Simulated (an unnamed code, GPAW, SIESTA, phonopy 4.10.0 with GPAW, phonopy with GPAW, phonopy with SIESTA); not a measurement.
# YB6 (Pm-3m): modes at Γ in several programs

Wanted: relaxed cell and Γ modes of YB6 (Pm-3m), from more than one program.

Method: DFT LDA, scalar-relativistic, plane waves, GPAW PAW setups (first level), in GPAW 26.7.0.

This is a report of a sequence of runs, with most program output left out.

The database entry behind the starting cell differs from later determinations by our own check (about 0.3 % long, ideal inner coordinate), so it need not match the best structure at ambient conditions.

## Step 1: Set-up

It takes space group Pm-3m (No. 221, cubic). Conventional cell: a = 4.113 Å, b = 4.113 Å, c = 4.113 Å, α = 90.00°, β = 90.00°, γ = 90.00°. Y has 24 B at 3.03 Å nearest. B has 6 B at 1.70 to 2.41 Å and 4 Y at 3.03 Å nearest. Farther neighbours are not listed.

Coordinates:

```cif
data_structure
_symmetry_space_group_name_H-M 'Pm-3m'
_symmetry_Int_Tables_number 221
_cell_length_a 4.1130
_cell_length_b 4.1130
_cell_length_c 4.1130
_cell_angle_alpha 90.000
_cell_angle_beta 90.000
_cell_angle_gamma 90.000
_cell_volume 69.58
loop_
_atom_site_label
_atom_site_type_symbol
_atom_site_symmetry_multiplicity
_atom_site_Wyckoff_symbol
_atom_site_fract_x
_atom_site_fract_y
_atom_site_fract_z
_atom_site_occupancy
Y1 Y 1 a 0.00000 0.00000 0.00000 1
B1 B 6 f 0.20700 0.50000 0.50000 1
```

## Step 2: A probe with smearing

A cheap run with smearing and empty bands tells whether the crystal has a gap, which sets the smearing width and the k meshes later on.

This step: DFT LDA, scalar-relativistic, plane waves, PAW (unnamed code).

Contents of input.yaml:

```yaml
crystal:
  lattice:
    - [4.113, 0.0, 0.0]
    - [0.0, 4.113, 0.0]
    - [0.0, 0.0, 4.113]
  atoms:
    - { symbol: "Y", position: [0.0, 0.0, 0.0] }
    - { symbol: B, position: [0.207, 0.5, 0.5] }
    - { symbol: B, position: [0.5, 0.207, 0.5] }
    - { symbol: B, position: [0.793, 0.5, 0.5] }
    - { symbol: B, position: [0.5, 0.793, 0.5] }
    - { symbol: B, position: [0.5, 0.5, 0.207] }
    - { symbol: B, position: [0.5, 0.5, 0.793] }
kpoints:
  mp_grid: { grid: [4, 4, 4] }
hamiltonian:
  xc: lda
scf:
  occupations: { method: gaussian, width: 0.1 }
output:
  forces: true
  stress: true
  eigenvalues: true
```

Run with:

```
> dft run input.yaml --threads 4 --pin off --max-ram 9216MiB --backend cpu --events-out ev --progress --plain --runs-dir out
```

Elapsed: 0.32 s, on 4 threads of Intel Xeon Platinum 8559C (Emerald Rapids), shared host; peak memory 0.38 GiB.

Worked out from the results:

```yaml
pressure: -6.287 GPa
volume_per_atom: 9.940 Å³
gap_on_the_k_mesh: 0 eV
```

No gap opens on this mesh, so smearing is kept; the start stands at -6.3 GPa.

## Step 3: Relaxing the cell, GPAW LDA

A level has its own equilibrium cell, which is sought here; levels that aren't relaxed below take the first one's cell. Plane waves don't move with the atoms and converge with the cutoff; the PAW setups add fixed atomic parts.

This step: DFT LDA, scalar-relativistic, plane waves, GPAW PAW setups (GPAW 26.7.0).

Contents of relax.py:

```python
import os
import numpy as np
from ase.io import read, write
from gpaw import GPAW, PW, FermiDirac
from ase.constraints import FixSymmetry
from ase.optimize import BFGS
from ase.filters import FrechetCellFilter

def calculator(label):
    return GPAW(mode=PW(850), xc='LDA', kpts={'size': (10, 10, 10), 'gamma': True}, occupations=FermiDirac(0.1),
                convergence={'forces': 1e-4, 'density': 1e-7}, maxiter=200, txt=label + '.txt')

atoms = read('POSCAR')
atoms.set_constraint(FixSymmetry(atoms, symprec=1e-3))
atoms.calc = calculator('relax')
opt = BFGS(FrechetCellFilter(atoms), trajectory='relax.traj')
if not opt.run(fmax=0.002, steps=80):
    raise RuntimeError('relaxation not converged')
print('cell', atoms.cell.cellpar().round(4), 'volume per atom', round(atoms.get_volume() / len(atoms), 4))
```

Contents of POSCAR:

```
Y  B 
 1.0000000000000000
     4.1130000000000004    0.0000000000000000    0.0000000000000000
     0.0000000000000000    4.1130000000000004    0.0000000000000000
     0.0000000000000000    0.0000000000000000    4.1130000000000004
 Y   B  
   1   6
Direct
  0.0000000000000000  0.0000000000000000  0.0000000000000000
  0.2070000000000000  0.5000000000000000  0.5000000000000000
  0.5000000000000000  0.2070000000000000  0.5000000000000000
  0.7929999999999999  0.5000000000000000  0.5000000000000000
  0.5000000000000000  0.7929999999999999  0.5000000000000000
  0.5000000000000000  0.5000000000000000  0.2070000000000000
  0.5000000000000000  0.5000000000000000  0.7929999999999999
```

Run with:

```
> mpirun -n 4 gpaw python relax.py
```

The steps of the relaxation:

```
step  energy less that of the first step (eV)  largest force (eV/Å)  volume (Å³)
   1                                   0.0000                1.9712        69.58
   2                                  -0.1871                0.1352        69.40
   3                                  -0.2013                0.0678        69.14
   4                                  -0.2458                0.4896        67.80
   5                                  -0.2734                0.4561        66.54
   6                                  -0.2838                0.1231        65.81
   7                                  -0.2844                0.0116        65.83
   8                                  -0.2845                0.0000        65.85
```

```
conventional cell, symmetrised  before  after  change
                         a (Å)   4.113  4.038  -1.8 %
                         b (Å)   4.113  4.038  -1.8 %
                         c (Å)   4.113  4.038  -1.8 %
              volume (Å³/atom)    9.94   9.41  -5.4 %
```

The atoms that moved most (Å, as changes of fractional coordinates times the final cell):

```
atom      dx      dy      dz  length
  B2  -0.032   0.000   0.000   0.032
  B3   0.000  -0.032   0.000   0.032
  B6   0.000   0.000  -0.032   0.032
  B4   0.032   0.000   0.000   0.032
  B7   0.000   0.000   0.032   0.032
  B5   0.000   0.032   0.000   0.032
```

Final coordinates:

```
Y B
1.0
     4.03826    0.00000    0.00000
     0.00000    4.03826    0.00000
     0.00000    0.00000    4.03826
Y B
1 6
Direct
  0.00000 0.00000 0.00000
  0.19895 0.50000 0.50000
  0.50000 0.19895 0.50000
  0.80105 0.50000 0.50000
  0.50000 0.80105 0.50000
  0.50000 0.50000 0.19895
  0.50000 0.50000 0.80105
```

Numbers from this step:

| Property | Result |
| --- | --- |
| volume per atom | 9.408 Å³ |

The cutoff is raised for this step, since the stress converges more slowly than the forces and a low one would shrink the cell.

## Step 4: Forces on displaced atoms, GPAW LDA (own cell)

At the zone centre all cells move alike, so single atoms of the unit cell are moved, by 0.02 Å along the few directions that symmetry leaves unlike.

Contents of forces.py:

```python
import os
import numpy as np
from ase.io import read, write
from gpaw import GPAW, PW, FermiDirac
from glob import glob
from ase.parallel import parprint, world

def calculator(label):
    return GPAW(mode=PW(600), xc='LDA', kpts={'size': (10, 10, 10), 'gamma': True}, occupations=FermiDirac(0.1),
                convergence={'forces': 1e-4, 'density': 1e-7}, maxiter=200, txt=label + '.txt')

forces = []
for name in sorted(glob('POSCAR-*')):
    atoms = read(name, format='vasp')
    atoms.calc = calculator(name.replace('POSCAR', 'disp'))
    forces.append(atoms.get_forces())
    parprint(name, 'energy', round(atoms.get_potential_energy(), 6), 'eV  largest force', round(float(abs(forces[-1]).max()), 5), 'eV/A', flush=True)
if world.rank == 0:
    np.save('forces.npy', np.array(forces))
```

Contents of POSCAR:

```
Y  B 
 1.0000000000000000
     4.0382572999999988    0.0000000000000000    0.0000000000000000
     0.0000000000000000    4.0382572999999988    0.0000000000000000
     0.0000000000000000    0.0000000000000000    4.0382572999999988
 Y   B  
   1   6
Direct
  0.0000000000000000  0.0000000000000000  0.0000000000000000
  0.1989531000000000  0.5000000000000000  0.5000000000000000
  0.5000000000000000  0.1989531000000000  0.5000000000000000
  0.8010469000000000  0.5000000000000000  0.5000000000000000
  0.5000000000000000  0.8010469000000000  0.5000000000000000
  0.5000000000000000  0.5000000000000000  0.1989531000000000
  0.5000000000000000  0.5000000000000000  0.8010469000000000
```

Contents of displace.py:

```python
import phonopy
from phonopy.interface.calculator import read_crystal_structure, write_supercells_with_displacements

cell, info = read_crystal_structure('POSCAR', interface_mode='vasp')
ph = phonopy.Phonopy(cell, supercell_matrix=[1, 1, 1], primitive_matrix='P')
ph.generate_displacements(distance=0.02)
write_supercells_with_displacements('vasp', ph.supercell, ph.supercells_with_displacements)
ph.save('phonopy_disp.yaml')
print(len(ph.supercells_with_displacements), 'displaced supercells of', len(ph.supercell), 'atoms')
```

Run with:

```
> python displace.py
> mpirun -n 4 gpaw python forces.py
```

Worked out from the results:

```yaml
net_force_left_over_by_displaced_cell: 0, 1.00e-5, 1.00e-5 eV/Å
```

The largest force components lie between 0.034 and 0.62 eV/Å. The forces are taken at 600 eV, well under the cutoff of the relaxation, so they carry a larger basis error.

## Step 5: From forces to phonons, GPAW LDA (own cell)

Forces over shifts give the constants, symmetry fills in the rest, and the drift of the forces is removed so that the acoustic modes vanish at Γ.

Contents of phonons.py:

```python
import numpy as np
import phonopy

ph = phonopy.load('phonopy_disp.yaml', produce_fc=False, is_nac=False)
f = np.load('forces.npy')
ph.forces = f - f.mean(axis=1, keepdims=True)
ph.produce_force_constants()
ph.symmetrize_force_constants()
ph.run_qpoints([[0, 0, 0]])
print('THz', np.round(ph.qpoints.frequencies[0], 3))
ph.set_irreps([0, 0, 0], degeneracy_tolerance=0.05)
ph.show_irreps()
```

Run with:

```
> python phonons.py
```

Numbers from this step:

* highest optical zone-centre mode (no LO-TO term): 1396 cm⁻¹
* lowest optical zone-centre mode: 110.8 cm⁻¹

No LO-TO term; unit eigenvectors of the mass-weighted matrix. The modes at Γ (shares of kinetic energy by element, %):

```
mode  frequency (cm⁻¹)  symmetry  Y %  B %
   1               0.0       T1u   58   42
   2               0.0       T1u   58   42
   3               0.0       T1u   58   42
   4             110.8       T1u   42   58
   5             110.8       T1u   42   58
   6             110.8       T1u   42   58
   7             533.9       T2u    0  100
   8             533.9       T2u    0  100
   9             533.9       T2u    0  100
  10             555.9       T1g    0  100
  11             555.9       T1g    0  100
  12             555.9       T1g    0  100
  13             740.8       T2g    0  100
  14             740.8       T2g    0  100
  15             740.8       T2g    0  100
  16             901.9       T1u    0  100
  17             901.9       T1u    0  100
  18             901.9       T1u    0  100
  19            1236.3        Eg    0  100
  20            1236.3        Eg    0  100
  21            1395.9       A1g    0  100
```

Displacements in mode 4 (110.8 cm⁻¹), the largest set to 1:
```
Y1   0.00 -0.26  0.71
B2   0.00  0.36 -0.96
B3   0.00  0.37 -0.96
B4   0.00  0.36 -0.96
B5   0.00  0.37 -0.96
B6   0.00  0.36 -1.00
B7   0.00  0.36 -1.00
```

Displacements in mode 9 (533.9 cm⁻¹), the largest set to 1:
```
Y1   0.00  0.00  0.00
B2   0.00  1.00  0.68
B3   0.16  0.00 -0.68
B4   0.00  1.00  0.68
B5   0.16  0.00 -0.68
B6  -0.16 -1.00  0.00
B7  -0.16 -1.00  0.00
```

The lowest optical mode at Γ lies at 111 cm⁻¹.

## Step 6: Relaxing the cell, SIESTA LDA DZP

A level has its own equilibrium cell, which is sought here; levels that aren't relaxed below take the first one's cell. Strictly confined atomic orbitals (DZP) keep the basis small; forces then carry an error of the basis and a ripple from the real-space grid.

This step: DFT LDA, numerical atomic orbitals (DZP), PseudoDojo norm-conserving pseudopotentials converted to PSML (SIESTA 5.4.2).

Contents of relax.py:

```python
import os
import numpy as np
from ase.io import read, write
from ase.units import Rydberg
from ase.calculators.siesta import Siesta
from ase.calculators.siesta.parameters import Species
from ase.constraints import FixSymmetry
from ase.optimize import BFGS
from ase.filters import FrechetCellFilter

def calculator(label):
    return Siesta(label='siesta', directory=label, command='mpirun -n 4 siesta < PREFIX.fdf > PREFIX.out', xc='PW92', basis_set='DZP',
                  energy_shift=0.005 * Rydberg, mesh_cutoff=800 * Rydberg, spin='non-polarized', pseudo_path=os.path.abspath('pseudo'), symlink_pseudos=True,
                  species=[Species(symbol=e, basis_set='DZP', pseudopotential=e + '.psml') for e in ['Y', 'B']],
                  fdf_arguments={'kgrid.MonkhorstPack': ['10 0 0 0.0', '0 10 0 0.0', '0 0 10 0.0'], 'SCF.DM.Tolerance': 1e-6, 'MaxSCFIterations': 200, 'SCF.MustConverge': True,
                                 'ElectronicTemperature': '0.1 eV', 'SCF.Mixer.Weight': 0.2, 'SCF.Mixer.History': 8, 'Diag.ParallelOverK': True,
                                 'Grid.CellSampling': ['0.5 0.5 0.0', '0.5 0.0 0.5', '0.0 0.5 0.5']})

atoms = read('POSCAR')
atoms.set_constraint(FixSymmetry(atoms, symprec=1e-3))
atoms.calc = calculator('relax')
opt = BFGS(FrechetCellFilter(atoms), trajectory='relax.traj')
if not opt.run(fmax=0.002, steps=80):
    raise RuntimeError('relaxation not converged')
print('cell', atoms.cell.cellpar().round(4), 'volume per atom', round(atoms.get_volume() / len(atoms), 4))
```

POSCAR is that of step 4.

Run with:

```
> python relax.py
```

Step by step:

```
step  energy less that of the first step (eV)  largest force (eV/Å)  volume (Å³)
   1                                   0.0000                0.2325        65.85
   2                                  -0.0039                0.0603        65.95
   3                                  -0.0064                0.0905        66.08
   4                                  -0.0176                0.0854        67.14
   5                                  -0.0180                0.0226        67.25
   6                                  -0.0180                0.0010        67.25
```

```
conventional cell, symmetrised  before  after  change
                         a (Å)   4.038  4.067  +0.7 %
                         b (Å)   4.038  4.067  +0.7 %
                         c (Å)   4.038  4.067  +0.7 %
              volume (Å³/atom)    9.41   9.61  +2.1 %
```

Final coordinates:

```xyz
7
Lattice="4.0666 0.0000 0.0000 0.0000 4.0666 0.0000 0.0000 0.0000 4.0666" Properties=species:S:1:pos:R:3 pbc="T T T"
Y     0.0000    0.0000    0.0000
B     0.8075    2.0333    2.0333
B     2.0333    0.8075    2.0333
B     3.2591    2.0333    2.0333
B     2.0333    3.2591    2.0333
B     2.0333    2.0333    0.8075
B     2.0333    2.0333    3.2591
```

Numbers from this step:

| Property | Result |
| --- | --- |
| volume per atom | 9.607 Å³ |

Its volume is 2.1 % above that of the first level.

(Part 1 of 2 ends here.)

[Host names and launcher messages were left out of these logs when they were recorded.]

[Logs are printed without paths, hosts, clocks, repeated set-up lines and the standing remarks that a program may print on its own settings, such as how far it seeks lower states.]

[Hosts, paths, dates, database ids (printed as entryN), source tags and the programs' standing remarks are cut or masked in the printed files.]
